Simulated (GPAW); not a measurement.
# How NaScSe2 absorbs and reflects light, part 2 of 2

Aim: the dielectric function of NaScSe2, and the optical constants that follow from it.

GPAW 26.7.0; DFT, LDA, plane-wave PAW (GPAW data sets), scalar-relativistic, RPA, optical limit.

So far. Step 2 (Ground state): There is a gap, 1.18 eV on this mesh (points off the mesh can give less), so no carriers' term is needed.

### 4. Dielectric function, RPA

Transitions between filled and empty bands, summed over the zone, give the optical response, so mesh, band count and broadening shape it.

The induced potential is part of this response.

This step: DFT, LDA, plane-wave PAW (GPAW data sets), scalar-relativistic, RPA, optical limit (GPAW 26.7.0).

Input file df.py:

```python
from gpaw.response.df import DielectricFunction

df = DielectricFunction('full.gpw', frequencies={'type': 'nonlinear', 'domega0': 0.03, 'omega2': 8},
                        ecut=80,
                        eta=0.1,
                        nbands=59,
                        txt='df.txt')
for direction in ['x', 'z']:
    df.get_dielectric_function(xc='RPA', direction=direction, filename=f'df_{direction}.csv')
```

Started as:

```console
OMP_NUM_THREADS=1 python df.py
```

The program printed:

```text
Using integrator: PointIntegrator
NonLinearFrequencyDescriptor(from 0.000 to 80.325 eV, 520 points)
Nonperiodic BCs:  [False False False]
Using integrator: PointIntegrator
NonLinearFrequencyDescriptor(from 0.000 to 80.325 eV, 520 points)
Nonperiodic BCs:  [False False False]

Calculating chi0 body with:
    Ground state adapter containing:
    Number of spins: 1
    Number of kpoints: 1000
    Number of irreducible kpoints: 116
    Number of completely occupied states: 15
    Number of partially occupied states: 15

    Linear response parametrization:
    q_c: [0.0, 0.0, 0.0]
    Number of frequency points: 520
    Planewave cutoff: 80.0
    Number of bands: 59
    Number of planewaves: 143
    Broadening (eta): 0.1

Integrating chi0 body.

Symmetries of q_c:
    Direct symmetries (Uq -> q): 12
    Indirect symmetries (TUq -> q): 0
In total 12 allowed symmetries.

116 groups of equivalent kpoints. 88.4% reduction.

Integral kind: spectral function

Calculating chi0 optical extensions with:
    Ground state adapter containing:
    Number of spins: 1
    Number of kpoints: 1000
    Number of irreducible kpoints: 116
    Number of completely occupied states: 15
    Number of partially occupied states: 15

    Linear response parametrization:
    Number of frequency points: 520
    Planewave cutoff: 80.0
    Number of bands: 59
    Number of planewaves: 143
    Broadening (eta): 0.1
Integrating chi0 head and wings.

Symmetries of q_c:
    Direct symmetries (Uq -> q): 12
    Indirect symmetries (TUq -> q): 0
In total 12 allowed symmetries.

116 groups of equivalent kpoints. 88.4% reduction.

Integral kind: spectral function wings
```

It took 3.1 min on 1 thread of Arm Neoverse V1, shared host; peak memory 0.8 GiB.

Numbers from this step:

| Property | Result |
| --- | --- |
| electronic dielectric constant ε∞, mean over x, y and z (by symmetry where fewer were run) | 6.821 |
| main peak of Im epsilon, first axis | 2.521 eV |
| centre of weight of the strongest loss peak in the window | 16.29 eV |

The Im ε has structure finer than the step of the table below, so its rows give means over 0.5 eV, whole bins alone (the curve runs from 0 to 27.1 eV). Peaks (eV: height): E ∥ x 2.51: 10.6, 2.98: 7.15, 4.20: 7.65, 7.15: 4.55; E ∥ z 5.61: 6.58, 7.27: 7.59.

Values under the direct gap are tails of Lorentzian lines. Im ε against photon energy; means over each step:

```tsv
photon energy (eV)	E ∥ x	E ∥ z
0.5	0.0677	0.0187
1.0	0.181	0.0435
1.5	0.640	0.0916
2.0	4.44	0.320
2.5	8.95	2.11
3.0	6.07	2.36
3.5	5.03	2.36
4.0	7.26	3.22
4.5	7.11	3.46
5.0	6.55	3.72
5.5	5.64	5.32
6.0	4.09	5.29
6.5	3.24	4.97
7.0	4.00	6.10
7.5	3.73	6.21
8.0	3.44	3.44
8.5	3.33	2.43
9.0	2.75	2.09
9.5	2.24	1.66
10.0	2.20	1.95
10.5	2.13	1.95
11.0	1.95	1.68
11.5	1.73	1.78
12.0	1.53	1.72
12.5	1.31	1.56
13.0	1.08	1.33
13.5	0.901	1.21
14.0	0.750	1.16
14.5	0.786	1.04
15.0	0.646	0.812
15.5	0.515	0.732
16.0	0.512	0.684
16.5	0.478	0.596
17.0	0.411	0.584
17.5	0.377	0.589
18.0	0.355	0.560
18.5	0.298	0.454
19.0	0.338	0.425
19.5	0.386	0.410
20.0	0.356	0.372
20.5	0.284	0.341
21.0	0.269	0.314
21.5	0.260	0.289
22.0	0.258	0.266
22.5	0.241	0.255
23.0	0.236	0.258
23.5	0.209	0.239
24.0	0.206	0.236
24.5	0.211	0.222
25.0	0.202	0.215
25.5	0.187	0.225
26.0	0.173	0.218
26.5	0.195	0.210
```

Re ε against photon energy:

```tsv
photon energy (eV)	E ∥ x	E ∥ z
0	7.76	4.95
1	8.48	5.14
2	12.6	6.15
3	4.50	5.12
4	4.77	5.65
5	1.85	5.13
6	-0.405	2.47
7	1.40	2.93
8	0.131	-1.67
9	-0.516	-0.240
10	-0.129	0.397
11	-0.287	0.167
12	-0.414	0.0703
13	-0.390	-0.0445
14	-0.171	0.00441
15	-0.121	-0.00232
16	0.183	0.155
17	0.243	0.333
18	0.311	0.290
19	0.485	0.387
20	0.436	0.426
21	0.506	0.481
22	0.570	0.539
23	0.599	0.603
24	0.660	0.634
25	0.684	0.679
26	0.732	0.692
27	0.777	0.726
```

The loss function −Im 1/ε at q → 0 has structure finer than the step of the table below, so its rows give means over 1 eV, whole bins alone (the curve runs from 0 to 27.1 eV). Peaks (eV: height): E ∥ x 15.7: 2.00, 16.6: 2.05; E ∥ z 9.5: 0.673, 16.3: 1.51, 18.4: 1.56.

Values under the direct gap are tails of Lorentzian lines. Loss function −Im 1/ε at q → 0 against energy loss; means over each step:

```tsv
energy loss (eV)	E ∥ x	E ∥ z
1	0.00263	0.00169
2	0.0276	0.0123
3	0.102	0.0663
4	0.0977	0.0812
5	0.146	0.0965
6	0.249	0.142
7	0.250	0.143
8	0.288	0.256
9	0.355	0.475
10	0.455	0.523
11	0.502	0.565
12	0.606	0.584
13	0.828	0.741
14	1.24	0.870
15	1.54	1.20
16	1.83	1.40
17	1.85	1.36
18	1.47	1.42
19	0.979	1.33
20	1.06	1.17
21	0.793	0.954
22	0.657	0.735
23	0.556	0.605
24	0.443	0.511
25	0.401	0.431
26	0.318	0.408
```

Table of refractive index n and extinction k by photon energy:

```tsv
photon energy (eV)	n, E ∥ x	k, E ∥ x	n, E ∥ z	k, E ∥ z
0	2.79	0	2.22	0
1	2.91	0.0299	2.27	0.00944
2	3.60	0.637	2.48	0.0511
3	2.54	1.40	2.32	0.510
4	2.60	1.41	2.46	0.611
5	2.06	1.55	2.39	0.772
6	1.39	1.53	2.02	1.26
7	1.68	1.20	2.20	1.38
8	1.33	1.28	1.01	1.64
9	1.03	1.26	0.964	1.08
10	1.02	1.08	1.10	0.900
11	0.930	1.07	0.962	0.871
12	0.753	0.990	0.941	0.903
13	0.628	0.885	0.791	0.819
14	0.539	0.679	0.756	0.753
15	0.509	0.617	0.632	0.634
16	0.605	0.428	0.651	0.518
17	0.603	0.347	0.709	0.411
18	0.624	0.280	0.682	0.418
19	0.734	0.231	0.695	0.309
20	0.708	0.255	0.704	0.264
21	0.735	0.183	0.727	0.217
22	0.773	0.168	0.754	0.174
23	0.788	0.151	0.794	0.166
24	0.822	0.125	0.810	0.149
25	0.836	0.120	0.833	0.127
26	0.861	0.0993	0.842	0.129
27	0.889	0.117	0.862	0.129
```

The reflectivity at normal incidence has structure finer than the step of the table below, so its rows give means over 1 eV, whole bins alone (the curve runs from 0 to 27.1 eV). Peaks (eV: height): E ∥ x 2.5: 37.3, 5.4: 33.6, 8.9: 29.6, 12.3: 27.8, 15.0: 23.6; E ∥ z 2.4: 21.9, 5.7: 28.5, 7.5: 40.8, 14.6: 20.2.

Table of reflectivity at normal incidence by photon energy; means over each step:

```tsv
photon energy (eV)	E ∥ x (%)	E ∥ z (%)
1	24.2	15.1
2	32.4	18.6
3	27.6	18.7
4	29.7	20.1
5	31.5	21.0
6	27.9	25.5
7	23.0	29.5
8	25.0	37.1
9	27.6	25.0
10	22.7	16.0
11	24.4	16.4
12	26.0	17.5
13	26.9	18.3
14	22.3	16.9
15	20.7	17.2
16	14.1	12.8
17	11.0	9.16
18	7.37	8.97
19	4.16	6.65
20	4.72	5.39
21	3.26	4.05
22	2.51	2.91
23	2.04	2.19
24	1.49	1.74
25	1.26	1.34
26	0.883	1.18
```

At chosen wavelengths:

```tsv
wavelength (nm)	n x	k x	R (%) x	1/α x	n z	k z	R (%) z	1/α z
1550	2.86	0.021	23.2	5.8 µm	2.25	0.007	14.8	17 µm
800	3.20	0.096	27.4	665 nm	2.34	0.020	16.2	3.1 µm
633	3.57	0.541	32.5	93 nm	2.46	0.045	17.9	1.1 µm
450	2.43	1.239	26.9	29 nm	2.46	0.581	20.0	62 nm
405	2.38	1.421	29.2	23 nm	2.30	0.487	17.3	66 nm
365	2.49	0.877	23.0	33 nm	2.38	0.475	18.3	61 nm
248	2.06	1.550	30.0	13 nm	2.39	0.772	20.9	26 nm
```

Below the direct gap, k and the depth come from the tails of the Lorentzian lines, not from transitions.

Rows near the edge hang on the gap, which this functional as a rule makes too small, and phonon-assisted absorption is left out.

### 5. What came out

```json
{
  "electronic dielectric constant ε∞, mean over x, y and z (by symmetry where fewer were run) (RPA)": "6.82",
  "main peak of Im epsilon, first axis": "2.52 eV",
  "centre of weight of the strongest loss peak in the window, first axis": "16.3 eV"
}
```

At this level (LDA, RPA) NaScSe2 has a mean ε∞ = 6.82 and n = 2.86 at 1550 nm (E ∥ x), and Im ε peaks at 2.5 eV (E ∥ x). On the mesh the gap is 1.15 eV and the least direct gap 1.82 eV, so on this mesh the band edges lie at different points. Local fields change the static value along x from 8.76 to 7.76 (-11 %). Distinct maxima of Im ε, read by a parabola through the highest points, lie at 2.52 eV (11), 2.99 eV (7.2), 4.18 eV (7.7) and 5.13 eV (6.8) for E ∥ x. The static values by axis are 7.76 (x), 4.95 (z). Excitons and phonon-assisted transitions are missing; LDA gaps are as a rule too small, which pulls the onset down and ε∞ up. The sum runs over mesh points, so small or evenly spaced maxima can still be ripples of the mesh. The curves end at 27 eV, about where the summed bands run out. In this version of GPAW the matrix elements of the optical limit are incomplete, which can lower ε − 1 by up to a tenth where first-row anions or d states rule, and shift it by more in d metals.

[Machine, clock and banner lines and Python warnings are left out of the logs.]

[Logs are printed without paths, hosts, clocks, repeated set-up lines and the standing remarks that a program may print on its own settings, such as how far it seeks lower states.]

[Hosts, paths, dates, database ids (printed as entryN), source tags and the programs' standing remarks are cut or masked in the printed files.]
